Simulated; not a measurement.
# HfO2 (Fm-3m): energy less the reference against strain, fitted and tested on a withheld row

System: HfO2 (Fm-3m), 2 O and 1 Hf in the cell. From the study “HfO2 (Fm-3m): modes against biaxial strain in the (111) plane”.

Method: DFT PBEsol, scalar-relativistic, plane waves, PAW; PAW set soft_1. Settings shared by all rows: cutoff 420 eV. Spin-orbit coupling is left out, which can matter for the heavy elements here. The PAW files were made for PBE; the program adapts parts of them to the functional of the run, but their partial waves stay those of PBE, an approximation that was not tested in this session. Only the zone centre was solved, so an instability at another wavevector cannot show here.

Stress is positive in compression; energies are extrapolated to zero smearing, and E0 is that at rest; the axis is the normal of the plane; the edges not held and the atoms are relaxed in each cell.

Results; the value marked ? is withheld:

```csv
strain (%),energy less the reference (meV/atom)
-4,?
-3,19.76
-2,8.64
-1,2.12
0,0.00
1,2.02
2,7.96
3,17.60
4,30.65
```

Q: Fit the rows given and predict the energy less the reference at strain = -4 %.

**Law.** Counted from rest, the energy starts with the square of the strain, and a cubic term holds the first anharmonic part. In symbols, E = c2 x² + c3 x³, x in %, with energy less the reference in meV/atom.

**Fit.** Least squares on 7 rows gives c2 = 2.0757 and c3 = -0.040072.

```csv
strain (%),computed,fit,computed − fit
-3,19.76,19.763,-0.003
-2,8.64,8.623,0.017
-1,2.12,2.116,0.004
1,2.02,2.036,-0.016
2,7.96,7.982,-0.022
3,17.60,17.599,0.001
4,30.65,30.647,0.003
```

The cubic term is negative, so stretching costs less than compression of the same size.

**Prediction.** At strain = -4 % the law predicts 35.776 meV/atom. The computed value is 35.80 meV/atom, 0.024 above the prediction. The row lies beyond the fitted rows, so this is an extrapolation. The miss is 2 times the rms residual of the fit, 0.012.

Wall times in the study that this comes from, which may hold more runs than are used here (PBEsol, HfO2, 3 atoms, cutoff 420 eV), all on 4 threads of Intel Xeon Platinum 8559C (Emerald Rapids), shared host:

| run | k-mesh | runs | wall time |
| --- | --- | --- | --- |
| cell relaxation | 6×6×6 | 1 | 1.1 s |
| cell relaxation | 8×8×8 | 10 | 0.99 to 5 s each |
| DFPT phonons | 8×8×8 | 9 | 7.7 to 12 s each |

[Logs are printed without paths, hosts, clocks, repeated set-up lines and the standing remarks that a program may print on its own settings, such as how far it seeks lower states.]

[Hosts, paths, dates, database ids (printed as entryN), source tags and the programs' standing remarks are cut or masked in the printed files.]
